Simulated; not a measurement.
# Monolayer T-PbI2: surface electronic structure

Aim: the bands that angle-resolved photoemission would see on monolayer T-PbI2, and the vacuum level.

Calculated with an electronic-structure code; DFT, PBEsol, plane-wave PAW, default files, scalar-relativistic, in the first sound run; inputs show where later runs differ.

Report form: the programs' logs are mostly left out.

## Step 1: The structure

The cell holds 3 atoms: 2 I and 1 Pb. Cell: a = 4.555 Å, b = 4.555 Å, c = 18.698 Å, α = 90.0°, β = 90.0°, γ = 120.0°. It derives from PbI2. How the cell was made: sheets cut from a layered crystal; 1 sheet. Regions: L1, 1 atom (1 I); L2, 1 atom (1 Pb); L3, 1 atom (1 I). Vacuum lies along c.

Coordinates:

```cif
data_structure
_symmetry_space_group_name_H-M 'P 1'
_symmetry_Int_Tables_number 1
_cell_length_a 4.5550
_cell_length_b 4.5550
_cell_length_c 18.6978
_cell_angle_alpha 90.000
_cell_angle_beta 90.000
_cell_angle_gamma 120.000
_cell_volume 335.97
loop_
_atom_site_label
_atom_site_type_symbol
_atom_site_fract_x
_atom_site_fract_y
_atom_site_fract_z
_atom_site_occupancy
I1 I 0.33333 0.66667 0.59888 1
Pb2 Pb 0.00000 0.00000 0.50000 1
I3 I 0.66667 0.33333 0.40112 1
```

## Step 2: Relaxing the atoms

Levels and vacuum steps follow bond lengths, so the atoms are relaxed first. A dispersion term is on.

The input, input.yaml:

```yaml
crystal:
  lattice:
    - [4.555, 0.0, 0.0]
    - [-2.2775, 3.944745714, 0.0]
    - [0.0, 0.0, 18.69781]
  atoms:
    - { symbol: I, position: [0.333333333, 0.666666667, 0.598883506] }
    - { symbol: Pb, position: [0.0, 0.0, 0.5] }
    - { symbol: I, position: [0.666666667, 0.333333333, 0.401116494] }
kpoints:
  mp_grid: { grid: [6, 6, 1] }
scf:
  occupations: { method: fermi_dirac, width: 0.02 }
  n_extra_bands: 8
hamiltonian:
  xc: pbesol
  pseudopotentials: { kind: paw }
  dispersion: d3bj
output:
  forces: true
  write_potential: true
  volumetric_format: []
relax:
  f_tol: 0.03
  max_steps: 45
```

Started as:

```bash
dft run input.yaml --threads 4 --pin off --max-ram 10240MiB --backend cpu --events-out ev --progress --plain --runs-dir out
```

The job ended after 6.8 s (4 threads of AMD EPYC 7571, shared host; peak memory 0.71 GiB; 23 s of CPU time).

Relaxation path:

| step | energy less that of the first step (eV) | largest force component (eV/Å) |
| --- | --- | --- |
| 1 | 0.0000 | 0.0340 |
| 2 | -0.0003 | 0.0075 |

Forces are held to the 12 operations that the run works with; a distortion that breaks them can't arise in this run.

The atoms that moved most (Å):

| atom | dx | dy | dz | length |
| --- | --- | --- | --- | --- |
| I1 | 0.000 | 0.000 | -0.011 | 0.011 |
| I3 | 0.000 | 0.000 | 0.011 | 0.011 |

Final coordinates:

```cif
data_structure
_symmetry_space_group_name_H-M 'P 1'
_symmetry_Int_Tables_number 1
_cell_length_a 4.5550
_cell_length_b 4.5550
_cell_length_c 18.6978
_cell_angle_alpha 90.000
_cell_angle_beta 90.000
_cell_angle_gamma 120.000
_cell_volume 335.97
loop_
_atom_site_label
_atom_site_type_symbol
_atom_site_fract_x
_atom_site_fract_y
_atom_site_fract_z
_atom_site_occupancy
I1 I 0.33333 0.66667 0.59827 1
Pb2 Pb 0.00000 0.00000 0.50000 1
I3 I 0.66667 0.33333 0.40173 1
```

Numbers from this step:

* free energy: -26621.9139 eV
* Fermi energy: -0.9477 eV
* symmetry operations: 12
* gap on the k-mesh: 2.444 eV
* ionisation potential, upper face: 6.354 eV
* upper vacuum level less the lowest empty level (Kohn–Sham affinity): 3.910 eV
* ionisation potential, lower face: 6.354 eV

## Step 3: Layer-resolved bands, DOS and potential

The main run: bands along the zone's path, the projected DOS and the planar potential.

The input, input.yaml:

```yaml
crystal:
  lattice:
    - [4.5549999999, 0.0, 0.0]
    - [-2.2774999999, 3.9447457141, 0.0]
    - [0.0, 0.0, 18.69781]
  atoms:
    - { symbol: I, position: [0.3333333333, 0.6666666667, 0.5982733164] }
    - { symbol: Pb, position: [0.0, 0.0, 0.5] }
    - { symbol: I, position: [0.6666666667, 0.3333333333, 0.4017266836] }
kpoints:
  mp_grid: { grid: [6, 6, 1] }
scf:
  occupations: { method: fermi_dirac, width: 0.02 }
  n_extra_bands: 9
hamiltonian:
  xc: pbesol
  pseudopotentials: { kind: paw }
output:
  forces: true
  write_potential: true
  volumetric_format: []
  efg: { contact_densities: true }
  dos:
    projected: true
    de: 0.05
    e_range: [-30, 12]
    method: { smearing: { sigma: 0.12, scheme: gaussian } }
  eigenstates:
    kpoints:
      - [0.33333333, 0.33333333, 0.0]
      - [0.31666667, 0.31666667, 0.0]
      - [0.3, 0.3, 0.0]
      - [0.28333333, 0.28333333, 0.0]
      - [0.26666667, 0.26666667, 0.0]
      - [0.25, 0.25, 0.0]
      # [... 40 more points ...]
      - [0.36666667, 0.26666667, 0.0]
      - [0.35, 0.3, 0.0]
    e_range: [-8.0, 6.0]
    unfold:
      supercell_matrix: [[1, 0, 0], [0, 1, 0], [0, 0, 1]]
      layers:
        axis: 3
        edges: [0.187798, 0.426295, 0.467911, 0.532089, 0.573705, 0.812202]
```

Elapsed: 18 s, on 4 threads; peak memory 0.83 GiB; 63 s of CPU time.

This step gave:

```yaml
free_energy: -26621.3191 eV
fermi_energy: -0.9478 eV
zero_of_energy: valence-band maximum
share_of_occupied_states_in_no_projected_shell: 0.003 of the occupied states in the window
ionisation_potential_upper_face: 6.327 eV
ionisation_potential_lower_face: 6.327 eV
gap_on_the_path: 2.417 eV
```

A(k,E), total over k along the path and E. Zero: valence-band maximum.

Ten even steps from '_' (0.01 eV⁻¹) to '@' (5.92 eV⁻¹), each cell a mean:
```
______________________......____________....::::::..________
..________________________________________________________..
----------::....____________________::----========----------
------==========--::::......::--====--::..........::====----
____________::--==--------------::::::::::::::::::..________
__________________..::::..::::::..__________________________
________________________..__________________________________
____________________________________________________________
____________________________________________________________
____________________________________________________________
::::::::::::::::::::::::::::::::::::::::..________..::::::::
--::::::::----==++++**%%@@%%**==========++********++----::--
::::::::--====----**##++==++**##**++--::............::::::::
__..::::::::::====::__________..::::--==============::..____
**++========--..__________________..::::..________..::==++**
..::::..______________________________..::::::::::::::::::..
____________________________________________________________
____________________________________________________________
____________________________________________________________
____________________________________________________________
____________________________________________________________
____________________________________________________________
```
Columns: k along the path (Å⁻¹) from 0 to 2.18; rows upwards: E (eV) from -6.45 to 5.72.

A(k,E), top over k along the path and E. Zero: valence-band maximum.

Values in eV⁻¹, 12 rows by 16 columns, each cell a mean:
```
0.06 0.04 0.03 0.04 0.04 0.08 0.21 0.13 0.06 0.05 0.08 0.19 0.23 0.14 0.04 0.06
0.50 0.50 0.44 0.30 0.16 0.06 0.04 0.04 0.11 0.29 0.35 0.37 0.38 0.39 0.50 0.50
0.04 0.06 0.12 0.24 0.34 0.34 0.23 0.28 0.35 0.21 0.19 0.20 0.20 0.18 0.07 0.04
0.01 0.01 0.01 0.02 0.02 0.08 0.18 0.14 0.04 0.02 0.02 0.02 0.02 0.01 0.01 0.01
0.02 0.02 0.02 0.02 0.02 0.03 0.03 0.03 0.03 0.02 0.02 0.02 0.02 0.02 0.02 0.02
0.33 0.33 0.32 0.31 0.31 0.31 0.25 0.30 0.33 0.33 0.25 0.11 0.08 0.16 0.31 0.33
0.61 0.62 0.65 0.81 0.94 1.29 1.47 1.40 1.13 0.84 0.74 0.86 0.89 0.80 0.64 0.61
0.39 0.43 0.55 0.57 0.50 0.17 0.07 0.10 0.31 0.56 0.56 0.53 0.52 0.51 0.48 0.39
0.43 0.37 0.23 0.06 0.03 0.02 0.01 0.02 0.02 0.05 0.21 0.25 0.25 0.26 0.31 0.42
0.02 0.02 0.01 0.01 0.01 0.01 0.01 0.01 0.01 0.01 0.01 0.02 0.02 0.02 0.02 0.02
0.01 0.01 0.01 0.01 0.01 0.01 0.01 0.01 0.01 0.01 0.01 0.01 0.01 0.01 0.01 0.01
0.00 0.00 0.00 0.00 0.01 0.03 0.04 0.04 0.02 0.00 0.00 0.00 0.00 0.00 0.00 0.00
```
Columns: k along the path (Å⁻¹) from 0 to 2.18; rows upwards: E (eV) from -6.45 to 5.72.

A(k,E), middle over k along the path and E. Zero: valence-band maximum.

Ten even steps from '_' (0.00 eV⁻¹) to '@' (0.98 eV⁻¹), each cell a mean:
```
________________________________________..::::::::..________
____________________________________________________________
++++++==----::..__________________..--**##%%%%%%%%**++======
%%%%%%@@@@@@%%####**++======++##@@@@##++----::::--++%%@@%%%%
________....--++####%%@@@@@@%%**------------::::::::________
__________________..::::....::::....________________________
________________________..__________________________________
____________________________________________________________
____________________________________________________________
____________________________________________________________
....................::::..::::......::..__________..........
....................::--==--::........::::--------::........
................::--==--::::====----::..........____........
____........::----..__________..::::::----========--::..____
++++========--..__________________..::::..________..::--==++
::::....________________________________::::::::::::::::::::
____________________________________________________________
____________________________________________________________
____________________________________________________________
____________________________________________________________
____________________________________________________________
__________________....::::::....____________________________
```
Columns: k along the path (Å⁻¹) from 0 to 2.18; rows upwards: E (eV) from -6.45 to 5.72.

Peaks of A(k,E) at the labelled points: for each region the eleven nearest the zero at most, each over 6 % of that point's highest, and the highest may be left out; weight and spread sum the levels within three half widths or 0.3 eV, so near peaks share levels. Peaks of the spectral function, the first 40 of 60 rows:

| point | weight on | E (eV) | A (1/eV) | weight near the peak | rms spread of levels (eV) |
| --- | --- | --- | --- | --- | --- |
| K | total | -2.53 | 6.774 | 3 | 0.128 |
| K | total | -2.27 | 4.006 | 3 | 0.128 |
| K | total | -0.93 | 6.414 | 2 | 0 |
| K | total | -0.09 | 3.281 | 1 | 0 |
| K | total | 4.05 | 6.403 | 2 | 0 |
| K | total | 4.63 | 3.359 | 1 | 0 |
| K | top | -2.53 | 1.75 | 0.838 | 0.133 |
| K | top | -2.27 | 1.264 | 0.838 | 0.133 |
| K | top | -0.93 | 2.116 | 0.66 | 0 |
| K | top | -0.09 | 1.212 | 0.371 | 0 |
| K | top | 4.05 | 1.224 | 0.381 | 0 |
| K | top | 4.63 | 0.801 | 0.241 | 0 |
| K | middle | -2.53 | 1.345 | 0.457 | 0.076 |
| K | middle | -0.93 | 0.529 | 0.164 | 0 |
| K | middle | -0.09 | 0.322 | 0.098 | 0 |
| K | middle | 4.05 | 2.477 | 0.783 | 0 |
| K | middle | 4.63 | 0.367 | 0.093 | 0 |
| Γ | total | -1.05 | 4.664 | 3 | 0.105 |
| Γ | total | -0.83 | 7.849 | 5 | 0.182 |
| Γ | total | -0.59 | 7.903 | 5 | 0.178 |
| Γ | total | -0.39 | 4.812 | 3 | 0.099 |
| Γ | total | 2.45 | 3.269 | 1 | 0 |
| Γ | total | 3.47 | 6.385 | 2 | 0 |
| Γ | total | 5.75 | 3.478 | 1 | 0 |
| Γ | top | -1.03 | 1.429 | 0.954 | 0.103 |
| Γ | top | -0.83 | 2.587 | 1.678 | 0.179 |
| Γ | top | -0.59 | 2.756 | 1.624 | 0.168 |
| Γ | top | 2.45 | 0.664 | 0.204 | 0 |
| Γ | top | 3.47 | 0.795 | 0.247 | 0 |
| Γ | top | 5.75 | 1.148 | 0.33 | 0 |
| Γ | middle | -1.05 | 0.403 | 0.253 | 0.106 |
| Γ | middle | -0.83 | 0.632 | 0.35 | 0.175 |
| Γ | middle | -0.57 | 0.493 | 0.435 | 0.207 |
| Γ | middle | -0.37 | 0.641 | 0.271 | 0.101 |
| Γ | middle | 2.45 | 0.422 | 0.124 | 0 |
| Γ | middle | 3.47 | 2.807 | 0.885 | 0 |
| Γ | middle | 5.73 | 0.198 | 0.058 | 0 |
| M | total | -2.95 | 3.244 | 1 | 0 |
| M | total | -1.79 | 6.108 | 2 | 0.025 |
| M | total | -0.85 | 4.393 | 3 | 0.122 |

The DOS has structure finer than the step of the table below, so its rows give means over 1 eV, whole bins alone (the curve runs from -17.7 to 7.42 eV). Peaks (eV: height): total -15.8: 42.6, -11.2: 8.98, -0.9: 8.89, 3.7: 6.46; I 5p -2.2: 3.77, -1.8: 4.92, -0.9: 8.68, -0.2: 3.49; I 5s -11.2: 8.43; Pb 6s -7.2: 3.37, -0.2: 0.579; Pb 6p -2.2: 1.36, -1.8: 1.29, 3.7: 4.50, 4.0: 3.83.

Table of DOS by E, zero at the valence-band maximum; means over each step; values in states/eV/cell:

| E (eV) | total | I 5p | I 5s | Pb 6s | Pb 6p | Pb 5d |
| --- | --- | --- | --- | --- | --- | --- |
| -17 | 0 | 0 | 0 | 0 | 0 | 0 |
| -16 | 9.96 | 0.0156 | 0.0210 | 1.1e-4 | 0.00134 | 9.92 |
| -15 | 0.0381 | 3.5e-5 | 2.2e-5 | 0 | 0 | 0.0381 |
| -14 | 0 | 0 | 0 | 0 | 0 | 0 |
| -13 | 0 | 0 | 0 | 0 | 0 | 0 |
| -12 | 0.905 | 0.00975 | 0.765 | 0.0809 | 0.0484 | 6.6e-4 |
| -11 | 3.10 | 0.00539 | 2.86 | 0.0332 | 0.175 | 0.0214 |
| -10 | 0 | 0 | 0 | 0 | 0 | 0 |
| -9 | 0 | 0 | 0 | 0 | 0 | 0 |
| -8 | 0.00322 | 4.8e-4 | 3.0e-5 | 0.00270 | 0 | 0 |
| -7 | 1.97 | 0.288 | 0.132 | 1.54 | 6.0e-4 | 3.6e-4 |
| -6 | 0.0300 | 0.00445 | 0.00459 | 0.0209 | 9.3e-6 | 0 |
| -5 | 0 | 0 | 0 | 0 | 0 | 0 |
| -4 | 0 | 0 | 0 | 0 | 0 | 0 |
| -3 | 1.25 | 0.833 | 0.0174 | 8.8e-4 | 0.393 | 5.9e-4 |
| -2 | 3.52 | 2.64 | 0.0344 | 0.0135 | 0.806 | 0.00200 |
| -1 | 5.21 | 4.93 | 0.0104 | 0.0340 | 0.202 | 0.0119 |
| 0 | 2.02 | 1.73 | 0.00106 | 0.264 | 0.0103 | 0.00124 |
| 1 | 0 | 0 | 0 | 0 | 0 | 0 |
| 2 | 0.0390 | 0.00164 | 0.00373 | 0 | 0.0320 | 0 |
| 3 | 1.11 | 0.184 | 0.0547 | 9.7e-5 | 0.815 | 0 |
| 4 | 4.59 | 1.16 | 0.0838 | 2.7e-4 | 3.01 | 1.5e-4 |
| 5 | 0.287 | 0.0801 | 0.00120 | 1.4e-5 | 0.158 | 0 |
| 6 | 2.28 | 0.00981 | 3.6e-4 | 3.6e-4 | 0.00939 | 0 |

Sums over each group's atoms; a table of it gives point samples, which can step over narrow peaks. DOS of the group against E, zero at the valence-band maximum; values in states/eV:

| E (eV) | layer 1: I 5p | layer 3: I 5p | layer 2: Pb 6s | layer 1: I 5s | layer 3: I 5s | layer 2: Pb 6p | layer 2: Pb 5d |
| --- | --- | --- | --- | --- | --- | --- | --- |
| -17 | 0 | 0 | 0 | 0 | 0 | 0 | 0 |
| -16 | 0.00724 | 0.00724 | 1.1e-4 | 0.0117 | 0.0117 | 0.00122 | 7.76 |
| -15 | 0 | 0 | 0 | 0 | 0 | 0 | 0 |
| -14 | 0 | 0 | 0 | 0 | 0 | 0 | 0 |
| -13 | 0 | 0 | 0 | 0 | 0 | 0 | 0 |
| -12 | 0.00292 | 0.00292 | 0.0583 | 0.187 | 0.187 | 0.0116 | 9.1e-5 |
| -11 | 0.00109 | 0.00109 | 0.0168 | 1.27 | 1.27 | 0.0917 | 0.0287 |
| -10 | 0 | 0 | 0 | 0 | 0 | 0 | 0 |
| -9 | 0 | 0 | 0 | 0 | 0 | 0 | 0 |
| -8 | 0 | 0 | 0 | 0 | 0 | 0 | 0 |
| -7 | 0.195 | 0.195 | 2.11 | 0.0932 | 0.0932 | 9.0e-4 | 4.7e-4 |
| -6 | 0 | 0 | 0 | 0 | 0 | 0 | 0 |
| -5 | 0 | 0 | 0 | 0 | 0 | 0 | 0 |
| -4 | 0 | 0 | 0 | 0 | 0 | 0 | 0 |
| -3 | 0.271 | 0.271 | 1.6e-4 | 0.00553 | 0.00553 | 0.279 | 1.5e-4 |
| -2 | 1.21 | 1.21 | 0.0178 | 0.0190 | 0.0190 | 0.747 | 0.00186 |
| -1 | 3.47 | 3.47 | 0.0302 | 0.00443 | 0.00443 | 0.177 | 0.0181 |
| 0 | 1.38 | 1.38 | 0.457 | 4.3e-4 | 4.3e-4 | 0.00848 | 9.9e-4 |
| 1 | 0 | 0 | 0 | 0 | 0 | 0 | 0 |
| 2 | 1.8e-5 | 1.8e-5 | 0 | 4.0e-5 | 4.0e-5 | 6.9e-4 | 0 |
| 3 | 0.0955 | 0.0955 | 8.7e-5 | 0.0408 | 0.0408 | 1.06 | 7.2e-5 |
| 4 | 0.611 | 0.611 | 3.2e-4 | 0.0361 | 0.0361 | 3.09 | 9.7e-5 |
| 5 | 1.7e-4 | 1.7e-4 | 0 | 0 | 0 | 7.5e-4 | 0 |
| 6 | 0.00708 | 0.00708 | 6.0e-4 | 2.5e-4 | 2.5e-4 | 0.0115 | 4.2e-5 |
| 7 | 0.00622 | 0.00622 | 6.5e-4 | 4.2e-4 | 4.2e-4 | 0.0426 | 0 |

Simulated valence spectra by photon energy, shown to 13 eV, since a deeper line would dwarf them at some energies; the 100 % can be that line's tail at the edge; this run's widths, added to any smearing of the DOS itself: Gaussian 0.3 eV, Lorentzian 0.1 eV. The intensity by binding energy, zero at the valence-band maximum; values in % of the maximum within 13 eV:

| binding energy (eV) | 21.2 eV | 40.8 eV | 400 eV | 1486.7 eV | 9251.7 eV |
| --- | --- | --- | --- | --- | --- |
| -1.0 | 0.779 | 0.860 | 0.591 | 0.752 | 0.408 |
| -0.5 | 2.38 | 2.42 | 1.82 | 2.27 | 1.26 |
| 0.0 | 33.7 | 32.4 | 26.2 | 32.3 | 18.5 |
| 0.5 | 54.6 | 54.0 | 40.3 | 49.7 | 25.6 |
| 1.0 | 90.3 | 90.8 | 64.8 | 80.1 | 39.7 |
| 1.5 | 37.1 | 39.0 | 25.5 | 32.1 | 17.4 |
| 2.0 | 47.3 | 50.8 | 32.0 | 40.7 | 23.0 |
| 2.5 | 29.0 | 32.1 | 19.2 | 24.8 | 14.5 |
| 3.0 | 12.9 | 14.6 | 8.46 | 11.0 | 6.58 |
| 3.5 | 1.12 | 1.38 | 0.797 | 1.05 | 0.617 |
| 4.0 | 0.512 | 0.720 | 0.403 | 0.549 | 0.329 |
| 4.5 | 0.328 | 0.536 | 0.294 | 0.411 | 0.261 |
| 5.0 | 0.245 | 0.463 | 0.260 | 0.371 | 0.259 |
| 5.5 | 0.213 | 0.443 | 0.288 | 0.407 | 0.326 |
| 6.0 | 0.266 | 0.500 | 0.499 | 0.664 | 0.645 |
| 6.5 | 2.21 | 2.11 | 5.78 | 6.95 | 8.07 |
| 7.0 | 8.28 | 6.23 | 19.5 | 24.0 | 29.1 |
| 7.5 | 2.31 | 1.93 | 5.03 | 6.36 | 7.67 |
| 8.0 | 0.205 | 0.588 | 0.504 | 0.702 | 0.685 |
| 8.5 | 0.106 | 0.585 | 0.337 | 0.499 | 0.417 |
| 9.0 | 0.0735 | 0.651 | 0.347 | 0.514 | 0.403 |
| 9.5 | 0.0571 | 0.768 | 0.462 | 0.645 | 0.511 |
| 10.0 | 0.0469 | 0.979 | 0.800 | 1.01 | 0.850 |
| 10.5 | - | 1.62 | 2.35 | 2.59 | 2.41 |
| 11.0 | - | 18.2 | 52.2 | 52.4 | 52.1 |
| 11.5 | - | 19.8 | 61.0 | 61.0 | 61.5 |
| 12.0 | - | 4.78 | 11.9 | 12.3 | 12.3 |
| 12.5 | - | 2.55 | 1.24 | 1.85 | 1.38 |

(Continued in part 2 of 2.)

[Logs are printed without paths, hosts, clocks, repeated set-up lines and the standing remarks that a program may print on its own settings, such as how far it seeks lower states.]

[Hosts, paths, dates, database ids (printed as entryN), source tags and the programs' standing remarks are cut or masked in the printed files.]

[Maps of the electrostatic potential energy from the program leave out the sawtooth potential of an applied field or a dipole correction, so their vacuum need not be flat; work functions include it.]
